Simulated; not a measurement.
# H_O (0) in a 72-atom cell of ZnO (P6_3mc)

Aim: the structure, spin and electronic states of H_O in ZnO (P6_3mc) with charge 0. The model is a cell of 72 host atoms with 1 O taken out and 1 H put in.

Program: an electronic-structure code. Level of theory: plane-wave PAW DFT, r2SCAN; relaxation and single points of a defect supercell. Results are calculated unless marked as measured.

## 1. Set-up

The cell holds 72 atoms: 36 Zn, 35 O and 1 H. Its edges and angles: a = 9.705 Å, b = 9.705 Å, c = 10.424 Å, α = 90.0°, β = 90.0°, γ = 120.0°. It derives from ZnO (space group P6_3mc). Nearest the centre at fractional (0.556, 0.444, 0.440): H35 at 0.00 Å, Zn30 at 1.97 Å, Zn62 at 1.97 Å, Zn38 at 1.97 Å, Zn33 at 1.98 Å, O32 at 3.21 Å, O28 at 3.21 Å, O64 at 3.21 Å.

Screening for the image-charge correction: ε∞ = (5.30, 5.30, 5.34), ε0 = (10.07, 10.07, 10.93), from a response run on this crystal (DFPT, PBEsol) at that run's own cell.

The cell's shortest repeat is 9.7 Å.

The run is spin-polarised, with the moment locked to 1 μB.

## 2. Relaxation, r2SCAN

Each atom starts 0.05 Å or so off its site in a random direction: a symmetric start keeps its symmetry, and would miss off-centre moves and Jahn–Teller distortions. Forces are taken at one point at (¼, ¼, ¼). The electron count is odd, so at least one spin is unpaired; this run locks the moment at 1 μB.

q0_M1.relax/input.yaml

```yaml
crystal:
  lattice:
    - [9.70468648, 0.0, 0.0]
    - [-4.85234324, 8.40450503, 0.0]
    - [0.0, 0.0, 10.424417]
  atoms:
    - { symbol: Zn, position: [0.22222222, 0.11111111, 0.25020876] }
    - { symbol: Zn, position: [0.11111111, 0.22222222, 0.00020876] }
    - { symbol: O, position: [0.22222222, 0.11111111, 0.43994624] }
    - { symbol: O, position: [0.11111111, 0.22222222, 0.18994624] }
    - { symbol: Zn, position: [0.22222222, 0.11111111, 0.75020876] }
    - { symbol: Zn, position: [0.11111111, 0.22222222, 0.50020876] }
    - { symbol: O, position: [0.22222222, 0.11111111, 0.93994624] }
    - { symbol: O, position: [0.11111111, 0.22222222, 0.68994624] }
    - { symbol: Zn, position: [0.22222222, 0.44444444, 0.25020876] }
    - { symbol: Zn, position: [0.11111111, 0.55555556, 0.00020876] }
    - { symbol: O, position: [0.22222222, 0.44444444, 0.43994624] }
    - { symbol: O, position: [0.11111111, 0.55555556, 0.18994624] }
    - { symbol: Zn, position: [0.22222222, 0.44444444, 0.75020876] }
    - { symbol: Zn, position: [0.11111111, 0.55555556, 0.50020876] }
    - { symbol: O, position: [0.22222222, 0.44444444, 0.93994624] }
    - { symbol: O, position: [0.11111111, 0.55555556, 0.68994624] }
    - { symbol: Zn, position: [0.22222222, 0.77777778, 0.25020876] }
    - { symbol: Zn, position: [0.11111111, 0.88888889, 0.00020876] }
    - { symbol: O, position: [0.22222222, 0.77777778, 0.43994624] }
    - { symbol: O, position: [0.11111111, 0.88888889, 0.18994624] }
    - { symbol: Zn, position: [0.22222222, 0.77777778, 0.75020876] }
    - { symbol: Zn, position: [0.11111111, 0.88888889, 0.50020876] }
    - { symbol: O, position: [0.22222222, 0.77777778, 0.93994624] }
    - { symbol: O, position: [0.11111111, 0.88888889, 0.68994624] }
    - { symbol: Zn, position: [0.55555556, 0.11111111, 0.25020876] }
    - { symbol: Zn, position: [0.44444444, 0.22222222, 0.00020876] }
    - { symbol: O, position: [0.55555556, 0.11111111, 0.43994624] }
    - { symbol: O, position: [0.44444444, 0.22222222, 0.18994624] }
    - { symbol: Zn, position: [0.55555556, 0.11111111, 0.75020876] }
    - { symbol: Zn, position: [0.44444444, 0.22222222, 0.50020876] }
    - { symbol: O, position: [0.55555556, 0.11111111, 0.93994624] }
    - { symbol: O, position: [0.44444444, 0.22222222, 0.68994624] }
    - { symbol: Zn, position: [0.55555556, 0.44444444, 0.25020876] }
    - { symbol: Zn, position: [0.44444444, 0.55555556, 0.00020876] }
    - { symbol: H, position: [0.55555556, 0.44444444, 0.43994624] }
    - { symbol: O, position: [0.44444444, 0.55555556, 0.18994624] }
    - { symbol: Zn, position: [0.55555556, 0.44444444, 0.75020876] }
    - { symbol: Zn, position: [0.44444444, 0.55555556, 0.50020876] }
    - { symbol: O, position: [0.55555556, 0.44444444, 0.93994624] }
    - { symbol: O, position: [0.44444444, 0.55555556, 0.68994624] }
    - { symbol: Zn, position: [0.55555556, 0.77777778, 0.25020876] }
    - { symbol: Zn, position: [0.44444444, 0.88888889, 0.00020876] }
    - { symbol: O, position: [0.55555556, 0.77777778, 0.43994624] }
    - { symbol: O, position: [0.44444444, 0.88888889, 0.18994624] }
    - { symbol: Zn, position: [0.55555556, 0.77777778, 0.75020876] }
    - { symbol: Zn, position: [0.44444444, 0.88888889, 0.50020876] }
    - { symbol: O, position: [0.55555556, 0.77777778, 0.93994624] }
    - { symbol: O, position: [0.44444444, 0.88888889, 0.68994624] }
    - { symbol: Zn, position: [0.88888889, 0.11111111, 0.25020876] }
    - { symbol: Zn, position: [0.77777778, 0.22222222, 0.00020876] }
    - { symbol: O, position: [0.88888889, 0.11111111, 0.43994624] }
    - { symbol: O, position: [0.77777778, 0.22222222, 0.18994624] }
    - { symbol: Zn, position: [0.88888889, 0.11111111, 0.75020876] }
    - { symbol: Zn, position: [0.77777778, 0.22222222, 0.50020876] }
    - { symbol: O, position: [0.88888889, 0.11111111, 0.93994624] }
    - { symbol: O, position: [0.77777778, 0.22222222, 0.68994624] }
    - { symbol: Zn, position: [0.88888889, 0.44444444, 0.25020876] }
    - { symbol: Zn, position: [0.77777778, 0.55555556, 0.00020876] }
    - { symbol: O, position: [0.88888889, 0.44444444, 0.43994624] }
    - { symbol: O, position: [0.77777778, 0.55555556, 0.18994624] }
    - { symbol: Zn, position: [0.88888889, 0.44444444, 0.75020876] }
    - { symbol: Zn, position: [0.77777778, 0.55555556, 0.50020876] }
    - { symbol: O, position: [0.88888889, 0.44444444, 0.93994624] }
    - { symbol: O, position: [0.77777778, 0.55555556, 0.68994624] }
    - { symbol: Zn, position: [0.88888889, 0.77777778, 0.25020876] }
    - { symbol: Zn, position: [0.77777778, 0.88888889, 0.00020876] }
    - { symbol: O, position: [0.88888889, 0.77777778, 0.43994624] }
    - { symbol: O, position: [0.77777778, 0.88888889, 0.18994624] }
    - { symbol: Zn, position: [0.88888889, 0.77777778, 0.75020876] }
    - { symbol: Zn, position: [0.77777778, 0.88888889, 0.50020876] }
    - { symbol: O, position: [0.88888889, 0.77777778, 0.93994624] }
    - { symbol: O, position: [0.77777778, 0.88888889, 0.68994624] }
  host:
    repeats: [3, 3, 2]
    atoms:
      - { symbol: Zn, position: [0.66666667, 0.33333333, 0.50041752] }
      - { symbol: Zn, position: [0.33333333, 0.66666667, 0.00041752] }
      - { symbol: O, position: [0.66666667, 0.33333333, 0.87989248] }
      - { symbol: O, position: [0.33333333, 0.66666667, 0.37989248] }
basis:
  ecutwfc: 500
  xc_grid: 2
hamiltonian:
  xc: r2scan
  pseudopotentials: { kind: paw, paw: { folder: soft_1 } }
kpoints:
  mp_grid: { grid: [1, 1, 1], shift: [0.25, 0.25, 0.25] }
magnetization:
  spin_polarized: true
  initial_magnetization: 1
  spin_locking: { lock_magnetization: hard }
scf:
  occupations: { method: fixed }
  max_iter: 60
output:
  forces: true
  charged_corrections:
    epsilon: [5.3, 5.3, 5.34]
    static_epsilon: [10.07, 10.07, 10.93]
    defect_position: [0.555556, 0.444444, 0.439946]
relax:
  f_tol: 0.02
  max_steps: 80
  random_displacement: { amplitude: 0.05, seed: 539 }
checkpoint:
  write: "../q0_M1.relax.run"
  compress: false
  write_wavefunctions: true
  write_every: 100000
```

The run is started by

```
> dft run input.yaml --threads 4 --pin off --max-ram 15073MiB --backend cpu --events-out ev --progress --plain --runs-dir out
```

Numbers of over 12 decimals in the logs are rounded to 6 here.

What it wrote:

```text
[... repeated set-up lines and file paths are left out, and long positions are rounded to six places ...]
Warning: This run holds its total moment fixed (magnetization.spin_locking.lock_magnetization: hard) and mixes its density by anderson or broyden (scf.mixing.algorithm, typed or taken by auto). [...]
Engine: dft, aarch64-unknown-linux-gnu
Pseudopotentials: kind: paw
Pseudopotential: Zn, paw, valence charge 12, recommended cutoff 500 eV (meta_gga), soft_1/Zn.paw
Pseudopotential: O, paw, valence charge 6, recommended cutoff 500 eV (meta_gga), soft_1/O.paw
Pseudopotential: H, paw, valence charge 1, recommended cutoff 500 eV (meta_gga), soft_1/H.paw
Functional definition: r2SCAN
  parameter k0 = 0.174
  parameter k1 = 0.065
  parameter a1 = 4.9479
  exchange = r2scan_x(k0 = k0, k1 = k1, a1 = a1)
  correlation = r2scan_c
Crystal: 72 atoms, lattice volume = 850.248 Å³
Basis set: ecut = 500 eV, 21561 PW (Γ), exchange–correlation on 144×144×160 points (8 copies of the dense FFT grid, shifted against one another)
Bands: 394, of which v1, the nominal top of the filled ones, is band 322 counted from 1 (321 counted from 0)
Symmetry: 1 space group operations
k-points: 1
Non-local potential: Zn, projectors of the file, l = 0: 2, l = 1: 2, l = 2: 3, l = 3: 1
Non-local potential: O, projectors of the file, l = 0: 2, l = 1: 2, l = 2: 1
Non-local potential: H, projectors of the file, l = 0: 2, l = 1: 1
PAW form: soft (Blöchl's): semilocal exchange-correlation on the pseudo side does not see the compensation charge
PAW frozen core: Zn, regenerated for the run's functional (the file was generated under x = pbe(κ = 0.804, μ = 0.219515), c = pbe(β = 0.066725))
PAW frozen core: O, regenerated for the run's functional (the file was generated under x = pbe(κ = 0.804, μ = 0.219515), c = pbe(β = 0.066725))
PAW one-centre angular grid: Zn, 590 points (default); XC on 160 Gauss nodes
PAW one-centre angular grid: O, 302 points (default); XC on 160 Gauss nodes
PAW one-centre angular grid: H, 302 points (default); XC on 160 Gauss nodes
Initial density: superposition of atomic densities (chi_scale 0.1, normalization cell, long waves kept (reshape's long-wave potential 0.38 eV rms))
Starting moments: Σ|m| = 1 μB on 72 of 72 sites
Initial wavefunctions: pseudopotential atomic-orbital guess
Functional: x = r2scan, c = r2scan; τ floored in thin density (d = 2e-4 eV/Å³)
SCF iter   1: F=—  HF=-139679.469782 eV  |F-HF|=—  |Δ(HF+E_count)|=         —  Δρ=6.27e-2 (↑6.04e-2 ↓6.27e-2)  dr2=6.83e1  dr2_τ=3.48e-1  dr2_m=2.10e-2  M=1.000 μB ∫|m|=1.001 μB  β_m=1.20  ethr=3.10e-3  ⟨swp⟩=5.0  Hψ=2880  notcnv=0  defer=140
preconditioner: auto → Resta (q_TF=auto, 2.604 Å⁻¹)  ε∞=5.8  [insulator: Δε(μ)=0.444 eV  Ē_g=14.785 eV  n_scr=242 (ndim 8)  ℏωp=32.3 eV  f_vac=0.000  ε∞_Penn≈5.8]
spin=Collinear: Resta preconditioning applied to the charge; magnetization (m = ρ↑ − ρ↓) channel mixes plain (no charge-response kernel on spin).
SCF iter   2: F=—  HF=-139664.593743 eV  |F-HF|=—  |Δ(HF+E_count)|=    1.49e1  Δρ=3.26e-2 (↑3.26e-2 ↓3.24e-2)  dr2=2.20e1  dr2_τ=8.68e-2  dr2_m=8.87e-4  M=1.000 μB ∫|m|=1.053 μB  β_m=1.20  ethr=3.10e-3  ⟨swp⟩=2.0  Hψ=1444  notcnv=0  defer=134  κ⁻¹=1.0e0(r=1)
SCF iter   3: F=—  HF=-139661.961757 eV  |F-HF|=—  |Δ(HF+E_count)|=    2.63e0  Δρ=8.72e-3 (↑8.61e-3 ↓8.72e-3)  dr2=2.64e0  dr2_τ=1.34e-2  dr2_m=1.93e-3  M=1.000 μB ∫|m|=1.075 μB  β_m=1.20  ethr=3.10e-3  ⟨swp⟩=2.0  Hψ=1233  notcnv=0  defer=138  κ⁻¹=1.5e-2(r=2)
SCF iter   4: F=—  HF=-139661.543569 eV  |F-HF|=—  |Δ(HF+E_count)|=   4.18e-1  Δρ=4.21e-3 (↑3.94e-3 ↓4.21e-3)  dr2=4.05e-1  dr2_τ=5.77e-3  dr2_m=2.31e-3  M=1.000 μB ∫|m|=1.055 μB  β_m=1.20  ethr=4.11e-4  ⟨swp⟩=2.0  Hψ=1342  notcnv=0  defer=140  κ⁻¹=7.4e-3(r=3)
SCF iter   5: F=—  HF=-139661.852084 eV  |F-HF|=—  |Δ(HF+E_count)|=   3.09e-1  Δρ=3.66e-3 (↑3.66e-3 ↓3.54e-3)  dr2=1.85e-1  dr2_τ=1.52e-3  dr2_m=1.15e-4  M=1.000 μB ∫|m|=1.058 μB  β_m=1.20  ethr=6.30e-5  ⟨swp⟩=2.0  Hψ=1334  notcnv=0  defer=141  κ⁻¹=6.8e-4(r=4)
SCF iter   6: F=—  HF=-139661.941303 eV  |F-HF|=—  |Δ(HF+E_count)|=   8.92e-2  Δρ=1.03e-3 (↑6.98e-4 ↓1.03e-3)  dr2=1.87e-2  dr2_τ=1.94e-4  dr2_m=6.09e-4  M=1.000 μB ∫|m|=1.060 μB  β_m=1.20  ethr=2.87e-5  ⟨swp⟩=3.0  Hψ=1233  notcnv=0  defer=141  κ⁻¹=2.6e-4(r=5)
SCF iter   7: F=—  HF=-139661.926706 eV  |F-HF|=—  |Δ(HF+E_count)|=   1.46e-2  Δρ=4.66e-4 (↑4.66e-4 ↓4.63e-4)  dr2=3.53e-3  dr2_τ=3.74e-5  dr2_m=2.23e-5  M=1.000 μB ∫|m|=1.058 μB  β_m=1.20  ethr=2.92e-6  ⟨swp⟩=2.0  Hψ=1231  notcnv=0  defer=141  κ⁻¹=4.3e-5(r=6)
SCF iter   8: F=—  HF=-139661.932579 eV  |F-HF|=—  |Δ(HF+E_count)|=   5.87e-3  Δρ=3.32e-4 (↑3.32e-4 ↓3.20e-4)  dr2=1.06e-3  dr2_τ=1.33e-5  dr2_m=4.70e-6  M=1.000 μB ∫|m|=1.058 μB  β_m=1.20  ethr=5.49e-7  ⟨swp⟩=2.0  Hψ=1298  notcnv=0  defer=141  κ⁻¹=1.1e-5(r=7)
SCF iter   9: F=—  HF=-139661.941220 eV  |F-HF|=—  |Δ(HF+E_count)|=   8.64e-3  Δρ=2.97e-4 (↑2.97e-4 ↓2.86e-4)  dr2=1.42e-3  dr2_τ=3.56e-6  dr2_m=5.03e-7  M=1.000 μB ∫|m|=1.057 μB  β_m=1.20  ethr=1.64e-7  ⟨swp⟩=2.0  Hψ=1301  notcnv=0  defer=141  κ⁻¹=1.1e-6(r=8)
[...]
relax step   1: F+E_penalty+E_count = -139661.93999564 eV  Δ(F+E_penalty+E_count) = +0.000e0 eV  max|allowed force component| = 1.285e0 eV/Å  Δτ_max = 0.0000 Å  (13 SCF iters, dr2 threshold 1.00e-5 eV, accepted)
[...]
relax step   2: F+E_penalty+E_count = -139662.60518805 eV  Δ(F+E_penalty+E_count) = -6.652e-1 eV  max|allowed force component| = 7.845e-1 eV/Å  Δτ_max = 0.0423 Å  (7 SCF iters, dr2 threshold 1.00e-4 eV, accepted)
relax step   3: F+E_penalty+E_count = -139663.04583102 eV  Δ(F+E_penalty+E_count) = -4.406e-1 eV  max|allowed force component| = 7.359e-2 eV/Å  Δτ_max = 0.0498 Å  (8 SCF iters, dr2 threshold 3.85e-5 eV, accepted)
[...]
relax step   4: F+E_penalty+E_count = -139663.05146415 eV  Δ(F+E_penalty+E_count) = -5.633e-3 eV  max|allowed force component| = 1.522e-2 eV/Å  Δτ_max = 0.0077 Å  (9 SCF iters, accepted)
NSCF: frozen V_eff on 1 k-points
the band table was solved once a step of the walk had ended and its energy, with any forces and stress, was formed, with the checks that follow a solve (3070 applications of the Hamiltonian). They found nothing against the state; [...]
iter 1 solved again at ethr=3.88e-12 eV; its pass at ethr=3.10e-3 eV (dr2=2.49e-8 eV) is discarded
SCF iter   1: F=—  HF=-139663.051464 eV  |F-HF|=—  |Δ(HF+E_count)|=         —  Δρ=1.00e-6 (↑9.73e-7 ↓1.00e-6)  dr2=2.49e-8  dr2_τ=2.18e-10  dr2_m=2.51e-10  M=1.000 μB ∫|m|=1.053 μB  β_m=1.20  ethr=3.88e-12  ⟨swp⟩=3.0  Hψ=2906  notcnv=0
SCF iter   2: F=-139663.051464 eV  HF=-139663.051464 eV  |F-HF|=7.51e-9  |Δ(HF+E_count)|=   5.79e-9  Δρ=7.25e-7 (↑7.25e-7 ↓7.22e-7)  dr2=1.48e-8  dr2_τ=1.07e-10  dr2_m=1.76e-11  M=1.000 μB ∫|m|=1.053 μB  ethr=3.87e-12  ⟨swp⟩=2.0  Hψ=1439  notcnv=0
SCF 5 converged in 2 iterations: F = -139663.051464 eV  dr2 = 1.48e-8
NSCF: frozen V_eff on 1 k-points
the band table was solved once a step of the walk had ended and its energy, with any forces and stress, was formed, with the checks that follow a solve (2233 applications of the Hamiltonian). They found nothing against the state; [...]
SCF converged after 2 iterations
Stability not checked: this state was not tested for a lower state beside it, because the mixer in use, unlike msr1, does not test its closes by its own steps (another_mixer; see scf.mixing.algorithm and scf.lower_state_search)
Magnetization: 1.0000 μB (322.0000 up, 321.0000 down)
Absolute magnetization: 1.0687 μB (∫|ρ↑−ρ↓|, with the PAW one-centre terms)
Spin contamination: 0.0003 ħ² per cell (⟨S²⟩ above its minimum at these occupations)
Per-site moments (μB) at R_I (Å): [(0.00213115, 0.809468), (0.00179268, 0.811815), (0.00754239, 0.797190), [... 69 left out ...]
Free energy (F): -139663.051464 eV
Harris-Foulkes:  -139663.051464 eV  (|F-HF|=7.51e-9)
Internal energy: -139663.051464 eV  (E = F + TS)
E sigma→0 (E₀):  -139663.051464 eV
Fermi energy:    9.367637 (↑ 9.367637, ↓ 6.649269) eV
--- Per-component energies (eV) ---
  E_band       = 817.000533
  E_kinetic    = 11182.929561
  E_local      = -80130.340784  (includes V_loc(G=0)·N_el)
  E_nonlocal   = 31753.522345
  E_hartree    = 30250.967763
  E_xc         = -4982.943111
  E_vxc        = -5396.379399  (∫ρ·V_xc dr)
  E_paw        = -74835.722443  (= ΣΔE_a)
  E_vpaw       = -17411.822003  (= ΣTr[D̂ρ^β])
  E_aug_tail   = 0.011529  (compensation charges beyond the density's cutoff)
  E_vtau       = 317.144656  (kinetic-family band-sum trace: ∫τ·v_τ [+ j·A + Jᵃ·Aᵃ] dr)
  E_ewald      = -52893.784178
  E_core_change = -7.692147  (= ΣΔE_core)
  E_smearing   = -0.000000  (= −TS)
  E_closure    = 0.000000  (closes the sum)
  Σ components = -139663.051464   (vs F -139663.051464, Δ=0.00e0)
--- Forces (eV/Å), atoms counted from 1 ---
  atom   1  Zn    -0.00181918    -0.00652566     0.00445932
  atom   2  Zn    -0.00469046    -0.00002086    -0.01307057
  [... 25 atoms left out ...]
  atom  28  O      0.00519383    -0.00022037     0.00369874
  [... 1 atom left out ...]
  atom  30  Zn    -0.00926061     0.00859399    -0.00130264
  [... 1 atom left out ...]
  atom  32  O     -0.00438082     0.00667254     0.00500754
  atom  33  Zn     0.00303148    -0.00221048    -0.00441053
  [... 1 atom left out ...]
  atom  35  H      0.00517081    -0.00465259     0.00612031
  [... 2 atoms left out ...]
  atom  38  Zn    -0.00667469    -0.00243374     0.00022140
  [... 1 atom left out ...]
  atom  40  O      0.00832252    -0.00384405     0.00600277
  [... 19 atoms left out ...]
  atom  60  O      0.00113588    -0.00147672     0.00495028
  [... 1 atom left out ...]
  atom  62  Zn    -0.00724184    -0.00205537    -0.00248783
  [... 1 atom left out ...]
  atom  64  O     -0.00601608    -0.00146052     0.00320112
  [... 8 atoms left out ...]
  max |Σ_I F_I| component: 2.59e-2 eV/Å
--- Band table (eV) ---
  k-point 0 ↑: bands = ["-12.1625", "-12.0455", "-12.0390", "-11.9922", [... 386 left out ...] "17.5671", "17.7039", "17.7387", "17.7476"]
  k-point 0 ↓: bands = ["-12.1408", "-12.0235", "-12.0170", "-11.9709", [... 386 left out ...] "17.6036", "17.7375", "17.7663", "17.7807"]
--- Relaxed structure (4 steps of the walk, 4 accepted, 0 SCFs on fresh bases) ---
  F+E_penalty+E_count = -139663.05146415 eV   max|allowed force component| = 1.522e-2 eV/Å
  atoms:
    - { symbol: Zn, position: [0.219765, 0.109593, 0.249175] }
    - { symbol: Zn, position: [0.111101, 0.222185, -0.000762] }
    [... 25 atoms left out ...]
    - { symbol: O, position: [0.444821, 0.223180, 0.193513] }
    [... 1 atom left out ...]
    - { symbol: Zn, position: [0.440155, 0.215234, 0.500697] }
    [... 1 atom left out ...]
    - { symbol: O, position: [0.445966, 0.224908, 0.687001] }
    - { symbol: Zn, position: [0.553999, 0.443168, 0.247166] }
    [... 1 atom left out ...]
    - { symbol: H, position: [0.554724, 0.445411, 0.439966] }
    [... 2 atoms left out ...]
    - { symbol: Zn, position: [0.442853, 0.558694, 0.501532] }
    [... 1 atom left out ...]
    - { symbol: O, position: [0.445913, 0.554120, 0.687828] }
    [... 19 atoms left out ...]
    - { symbol: O, position: [0.774595, 0.554052, 0.194127] }
    [... 1 atom left out ...]
    - { symbol: Zn, position: [0.783736, 0.559930, 0.502342] }
    [... 1 atom left out ...]
    - { symbol: O, position: [0.775466, 0.553903, 0.688604] }
    [... 8 atoms left out ...]
```

Elapsed: 4.8 min, on 4 threads of Arm Neoverse V2, shared host; peak memory 5 GiB; 19 min of CPU time.

The steps of the relaxation:

```
step  energy less that of the first step (eV)  largest force component (eV/Å)
   1                                   0.0000                          1.2855
   2                                  -0.6652                          0.7845
   3                                  -1.1058                          0.0736
   4                                  -1.1115                          0.0152
```

The atoms that moved most (Å, from the sites as typed, ahead of the random displacement):

```
atom      dx      dy      dz  length
Zn30  -0.008  -0.058   0.005   0.059
Zn62   0.036   0.037   0.023   0.057
 O60  -0.024  -0.012   0.044   0.051
Zn37   0.004  -0.001   0.049   0.049
 O36   0.011  -0.006   0.041   0.043
Zn38  -0.031   0.027   0.014   0.043
 O28  -0.001   0.008   0.038   0.039
 O32   0.002   0.023  -0.030   0.038
```

The largest force component ends at 0.0152 eV/Å, within the tolerance of 0.02 eV/Å. The energy fell by 1.11 eV, counted from the randomly displaced start.

Neighbours of H35 at the end:

```
atom  distance (Å)
Zn38         1.998
Zn33         2.010
Zn62         2.032
Zn30         2.035
 O36         3.157
 O60         3.160
 O40         3.165
 O32         3.173
 O28         3.176
 O64         3.188
 O11         3.196
 O43         3.199
 O67         3.217
 O59         3.218
  O3         3.219
 O27         3.227
```

(Continued in part 2 of 2.)

[Logs are printed without paths, hosts, clocks, repeated set-up lines and the standing remarks that a program may print on its own settings, such as how far it seeks lower states.]

[Hosts, paths, dates, database ids (printed as entryN), source tags and the programs' standing remarks are cut or masked in the printed files.]

[A defect's name tells the site on which it was built; relaxed atoms can leave that site.]

[For some hosts the program warned that the k-mesh of the response run may be too coarse for force constants and the static dielectric constant; such warnings are not shown here.]
